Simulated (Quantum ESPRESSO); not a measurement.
# PtSe2 (Sudovikovite): what a setting does to the phonons, part 7 of 7

Aim: how the phonons of PtSe2 (Sudovikovite) move with one setting, and at what cost.

Quantum ESPRESSO 7.5; DFT LDA, scalar-relativistic, plane waves, JTH PAW pseudopotentials.

So far. Step 42 (Zone-centre response, ecutrho 480 Ry): The highest optical mode lies at 221.0 cm⁻¹, +0.0 from the run before, and the lowest at 163.0 cm⁻¹. Step 52 (Zone-centre response, conv_thr 1e-12 Ry): The highest optical mode lies at 221.0 cm⁻¹, and the lowest at 163.0 cm⁻¹; 62 response iterations. The relaxed cell has a = 3.744, c = 4.752 Å (conventional setting).

The database entry behind the starting cell has ideal inner coordinates that were not refined, so it need not match the best structure at ambient conditions.

## (53) Linear response at Γ, tr2_ph 1e-08

tr2_ph bounds the squared change of the induced potential; errors in the frequencies go with its root.

It starts from a fresh copy of the ground state of step 51.

File ph.in:

```
phonons
&INPUTPH
  prefix       = 'x'
  outdir       = './tmp'
  fildyn       = 's.dyn'
  tr2_ph       = 1.0d-08
  alpha_mix(1) = 0.4
  nmix_ph      = 8
/
0.000000000000 0.000000000000 0.000000000000
```

The run is started by

```bash
OMP_NUM_THREADS=1 mpirun -n 4 ph.x -nk 4 -in ph.in > ph.out
```

What it wrote:

```text
[banners, grids, parts of the stress and lines that vanish by symmetry left out]
[banner, memory and clock lines left out]
Program PHONON v.7.5

[...]
Exchange-correlation= PW
                           (   1   4   0   0   0   0   0)
[...]
kinetic-energy cut-off    =      40.0000  Ry
     charge density cut-off    =     200.0000  Ry
     convergence threshold     =      1.0E-08
[...]
Exchange-correlation= PW
                           (   1   4   0   0   0   0   0)
[...]
q = (   0.0000000   0.0000000   0.0000000 )
     13 Sym.Ops. (with q -> -q+G )
     G cutoff =  253.6032  (  18581 G-vectors)     FFT grid: ( 32, 32, 45)
     G cutoff =  202.8825  (  13303 G-vectors)  smooth grid: ( 30, 30, 40)
     number of k points=   131  Marzari-Vanderbilt smearing, width (Ry)=  0.0200
[...]
Mode symmetry, D_3d (-3m)  point group:
[...]
Representation #   1 mode #   1
[...]
End of self-consistent calculation
     Convergence has been achieved
     Representation #   2 modes #   2   3
[...]
End of self-consistent calculation
     Convergence has been achieved
     Representation #   3 mode #   4
[...]
thresh= 6.336E-04 alpha_mix =  0.400 |ddv_scf|^2 =  7.456E-06
      iter #   3   av.it.:  12.6
      thresh= 2.731E-04 alpha_mix =  0.400 |ddv_scf|^2 =  3.065E-07
```

The job ended after 65 s (4 MPI ranks of Arm Neoverse V1, shared host).

The run was cut off at its time limit.

## (54) Linear response at Γ, tr2_ph 1e-10

It starts from a fresh copy of the ground state of step 51.

Edit ph.in of step 53 so:

```diff
@@ -5,3 +5,3 @@
   fildyn       = 's.dyn'
-  tr2_ph       = 1.0d-08
+  tr2_ph       = 1.0d-10
   alpha_mix(1) = 0.4
```

What it wrote:

```text
[banners, grids, parts of the stress and lines that vanish by symmetry left out]
[banner, memory and clock lines left out]
Program PHONON v.7.5

[...]
Exchange-correlation= PW
                           (   1   4   0   0   0   0   0)
[...]
kinetic-energy cut-off    =      40.0000  Ry
     charge density cut-off    =     200.0000  Ry
     convergence threshold     =      1.0E-10
[...]
Exchange-correlation= PW
                           (   1   4   0   0   0   0   0)
[...]
q = (   0.0000000   0.0000000   0.0000000 )
     13 Sym.Ops. (with q -> -q+G )
     G cutoff =  253.6032  (  18581 G-vectors)     FFT grid: ( 32, 32, 45)
     G cutoff =  202.8825  (  13303 G-vectors)  smooth grid: ( 30, 30, 40)
     number of k points=   131  Marzari-Vanderbilt smearing, width (Ry)=  0.0200
[...]
Mode symmetry, D_3d (-3m)  point group:
[...]
Representation #   1 mode #   1
[...]
End of self-consistent calculation
     Convergence has been achieved
     Representation #   2 modes #   2   3
[...]
thresh= 4.380E-05 alpha_mix =  0.400 |ddv_scf|^2 =  2.381E-08
      iter #   3   av.it.:  15.1
      thresh= 1.543E-05 alpha_mix =  0.400 |ddv_scf|^2 =  1.263E-09
```

Run time: 67 s. Hardware: 4 MPI ranks.

The run was cut off at its time limit.

## (55) Linear response at Γ, tr2_ph 1e-12

It starts from a fresh copy of the ground state of step 51.

Edit ph.in of step 54 so:

```diff
@@ -5,3 +5,3 @@
   fildyn       = 's.dyn'
-  tr2_ph       = 1.0d-10
+  tr2_ph       = 1.0d-12
   alpha_mix(1) = 0.4
```

What it wrote:

```text
[banners, grids, parts of the stress and lines that vanish by symmetry left out]
[banner, memory and clock lines left out]
Program PHONON v.7.5

[...]
Exchange-correlation= PW
                           (   1   4   0   0   0   0   0)
[...]
kinetic-energy cut-off    =      40.0000  Ry
     charge density cut-off    =     200.0000  Ry
     convergence threshold     =      1.0E-12
[...]
Exchange-correlation= PW
                           (   1   4   0   0   0   0   0)
[...]
q = (   0.0000000   0.0000000   0.0000000 )
     13 Sym.Ops. (with q -> -q+G )
     G cutoff =  253.6032  (  18581 G-vectors)     FFT grid: ( 32, 32, 45)
     G cutoff =  202.8825  (  13303 G-vectors)  smooth grid: ( 30, 30, 40)
     number of k points=   131  Marzari-Vanderbilt smearing, width (Ry)=  0.0200
[...]
Mode symmetry, D_3d (-3m)  point group:
[...]
Representation #   1 mode #   1
[...]
End of self-consistent calculation
     Convergence has been achieved
     Representation #   2 modes #   2   3
[...]
thresh= 4.380E-05 alpha_mix =  0.400 |ddv_scf|^2 =  2.381E-08
      iter #   3   av.it.:  15.1
      thresh= 1.543E-05 alpha_mix =  0.400 |ddv_scf|^2 =  1.263E-09
```

Wall time 70 s (4 MPI ranks).

The run was cut off at its time limit.

## (56) Linear response at Γ, tr2_ph 1e-14

It starts from a fresh copy of the ground state of step 51.

Edit ph.in of step 55 so:

```diff
@@ -5,3 +5,3 @@
   fildyn       = 's.dyn'
-  tr2_ph       = 1.0d-12
+  tr2_ph       = 1.0d-14
   alpha_mix(1) = 0.4
```

What it wrote:

```text
[banners, grids, parts of the stress and lines that vanish by symmetry left out]
[banner, memory and clock lines left out]
Program PHONON v.7.5

[...]
Exchange-correlation= PW
                           (   1   4   0   0   0   0   0)
[...]
kinetic-energy cut-off    =      40.0000  Ry
     charge density cut-off    =     200.0000  Ry
     convergence threshold     =      1.0E-14
[...]
Exchange-correlation= PW
                           (   1   4   0   0   0   0   0)
[...]
q = (   0.0000000   0.0000000   0.0000000 )
     13 Sym.Ops. (with q -> -q+G )
     G cutoff =  253.6032  (  18581 G-vectors)     FFT grid: ( 32, 32, 45)
     G cutoff =  202.8825  (  13303 G-vectors)  smooth grid: ( 30, 30, 40)
     number of k points=   131  Marzari-Vanderbilt smearing, width (Ry)=  0.0200
[...]
Mode symmetry, D_3d (-3m)  point group:
[...]
Representation #   1 mode #   1
[...]
End of self-consistent calculation
     Convergence has been achieved
     Representation #   2 modes #   2   3
[...]
thresh= 4.380E-05 alpha_mix =  0.400 |ddv_scf|^2 =  2.381E-08
      iter #   3   av.it.:  15.1
      thresh= 1.543E-05 alpha_mix =  0.400 |ddv_scf|^2 =  1.263E-09
```

Run time: 73 s. Hardware: 4 MPI ranks.

The run was cut off at its time limit.

## (57) Linear response at Γ, tr2_ph 1e-16

It starts from a fresh copy of the ground state of step 51.

Edit ph.in of step 56 so:

```diff
@@ -5,3 +5,3 @@
   fildyn       = 's.dyn'
-  tr2_ph       = 1.0d-14
+  tr2_ph       = 1.0d-16
   alpha_mix(1) = 0.4
```

What it wrote:

```text
[banners, grids, parts of the stress and lines that vanish by symmetry left out]
[banner, memory and clock lines left out]
Program PHONON v.7.5

[...]
Exchange-correlation= PW
                           (   1   4   0   0   0   0   0)
[...]
kinetic-energy cut-off    =      40.0000  Ry
     charge density cut-off    =     200.0000  Ry
     convergence threshold     =      1.0E-16
[...]
Exchange-correlation= PW
                           (   1   4   0   0   0   0   0)
[...]
q = (   0.0000000   0.0000000   0.0000000 )
     13 Sym.Ops. (with q -> -q+G )
     G cutoff =  253.6032  (  18581 G-vectors)     FFT grid: ( 32, 32, 45)
     G cutoff =  202.8825  (  13303 G-vectors)  smooth grid: ( 30, 30, 40)
     number of k points=   131  Marzari-Vanderbilt smearing, width (Ry)=  0.0200
[...]
Mode symmetry, D_3d (-3m)  point group:
[...]
Representation #   1 mode #   1
[...]
End of self-consistent calculation
     Convergence has been achieved
     Representation #   2 modes #   2   3
[...]
thresh= 4.380E-05 alpha_mix =  0.400 |ddv_scf|^2 =  2.381E-08
      iter #   3   av.it.:  15.1
      thresh= 1.543E-05 alpha_mix =  0.400 |ddv_scf|^2 =  1.263E-09
```

Elapsed: 78 s, on 4 MPI ranks.

The run was cut off at its time limit.

## (58) Zone-centre response, tr2_ph 1e-18

It starts from a fresh copy of the ground state of step 51.

Edit ph.in of step 57 so:

```diff
@@ -5,3 +5,3 @@
   fildyn       = 's.dyn'
-  tr2_ph       = 1.0d-16
+  tr2_ph       = 1.0d-18
   alpha_mix(1) = 0.4
```

What it wrote:

```text
[banners, grids, parts of the stress and lines that vanish by symmetry left out]
[banner, memory and clock lines left out]
Program PHONON v.7.5

[...]
Exchange-correlation= PW
                           (   1   4   0   0   0   0   0)
[...]
kinetic-energy cut-off    =      40.0000  Ry
     charge density cut-off    =     200.0000  Ry
     convergence threshold     =      1.0E-18
[...]
Exchange-correlation= PW
                           (   1   4   0   0   0   0   0)
[...]
q = (   0.0000000   0.0000000   0.0000000 )
     13 Sym.Ops. (with q -> -q+G )
     G cutoff =  253.6032  (  18581 G-vectors)     FFT grid: ( 32, 32, 45)
     G cutoff =  202.8825  (  13303 G-vectors)  smooth grid: ( 30, 30, 40)
     number of k points=   131  Marzari-Vanderbilt smearing, width (Ry)=  0.0200
[...]
Mode symmetry, D_3d (-3m)  point group:
[...]
Representation #   1 mode #   1
[...]
End of self-consistent calculation
     Convergence has been achieved
     Representation #   2 modes #   2   3
[...]
thresh= 4.380E-05 alpha_mix =  0.400 |ddv_scf|^2 =  2.381E-08
      iter #   3   av.it.:  15.1
      thresh= 1.543E-05 alpha_mix =  0.400 |ddv_scf|^2 =  1.263E-09
```

Wall time 87 s (4 MPI ranks).

The run was cut off at its time limit.

## (59) Zone-centre response, tr2_ph 1e-20

It starts from a fresh copy of the ground state of step 51.

Edit ph.in of step 58 so:

```diff
@@ -5,3 +5,3 @@
   fildyn       = 's.dyn'
-  tr2_ph       = 1.0d-18
+  tr2_ph       = 1.0d-20
   alpha_mix(1) = 0.4
```

What it wrote:

```text
[banners, grids, parts of the stress and lines that vanish by symmetry left out]
[banner, memory and clock lines left out]
Program PHONON v.7.5

[...]
Exchange-correlation= PW
                           (   1   4   0   0   0   0   0)
[...]
kinetic-energy cut-off    =      40.0000  Ry
     charge density cut-off    =     200.0000  Ry
     convergence threshold     =      1.0E-20
[...]
Exchange-correlation= PW
                           (   1   4   0   0   0   0   0)
[...]
q = (   0.0000000   0.0000000   0.0000000 )
     13 Sym.Ops. (with q -> -q+G )
     G cutoff =  253.6032  (  18581 G-vectors)     FFT grid: ( 32, 32, 45)
     G cutoff =  202.8825  (  13303 G-vectors)  smooth grid: ( 30, 30, 40)
     number of k points=   131  Marzari-Vanderbilt smearing, width (Ry)=  0.0200
[...]
Mode symmetry, D_3d (-3m)  point group:
[...]
Representation #   1 mode #   1
[...]
End of self-consistent calculation
     Convergence has been achieved
     Representation #   2 modes #   2   3
[...]
thresh= 1.543E-05 alpha_mix =  0.400 |ddv_scf|^2 =  1.263E-09
      iter #   4   av.it.:  15.8
      thresh= 3.554E-06 alpha_mix =  0.400 |ddv_scf|^2 =  1.143E-11
```

The job ended after 1.7 min (4 MPI ranks).

The run was cut off at its time limit.

## (60) Summary of results

| Item | Value |
| --- | --- |
| space group after relaxation | P-3m1 |
| volume per atom | 19.2 Å³ |
| highest optical zone-centre mode (no LO-TO term) | 221.0 cm⁻¹ |
| lowest optical zone-centre mode | 163.0 cm⁻¹ |
| imaginary optical modes at the zone centre (no q mesh in this session) | none |
| shift between the two tightest values of ecutwfc | 0.090 cm⁻¹ |
| shift between the two tightest values of k divisions | 0.38 cm⁻¹ |

The step to the tightest k divisions moves no mode (acoustic ones at Γ apart) by more than 0.40 cm⁻¹, and from k divisions 12 on these modes hold within 1 cm⁻¹ of the tightest run. Over the series in k divisions the highest listed mode runs from 221.0 to 272.1 cm⁻¹ and the CPU time spans a factor of 41. The step to the tightest ecutwfc moves no mode (acoustic ones at Γ apart) by more than 0.10 cm⁻¹, and from ecutwfc 26 Ry on these modes hold within 1 cm⁻¹ of the tightest run. Over the series in ecutwfc the highest listed mode runs from 220.9 to 232.4 cm⁻¹ and the CPU time spans a factor of 5.9. At the LDA level the optical modes of PtSe2 (Sudovikovite) at the zone centre run from 163 to 221 cm⁻¹. Loose values of k divisions turn the lowest mode imaginary, an artefact that vanishes at the tightest setting. Of the 6 optical modes, 3 are Raman active alone and 3 are infrared active alone; inversion symmetry keeps the two sets apart. These are harmonic frequencies at zero temperature: anharmonic shifts and linewidths and thermal expansion are left out. Spin-orbit coupling is left out, which can matter for the heavy elements here. In a metal the frequencies hang on the k mesh and the smearing, most of all near Kohn anomalies.

[Host names and launcher messages were left out of these logs when they were recorded.]

[Logs are printed without paths, hosts, clocks, repeated set-up lines and the standing remarks that a program may print on its own settings, such as how far it seeks lower states.]

[Hosts, paths, dates, database ids (printed as entryN), source tags and the programs' standing remarks are cut or masked in the printed files.]
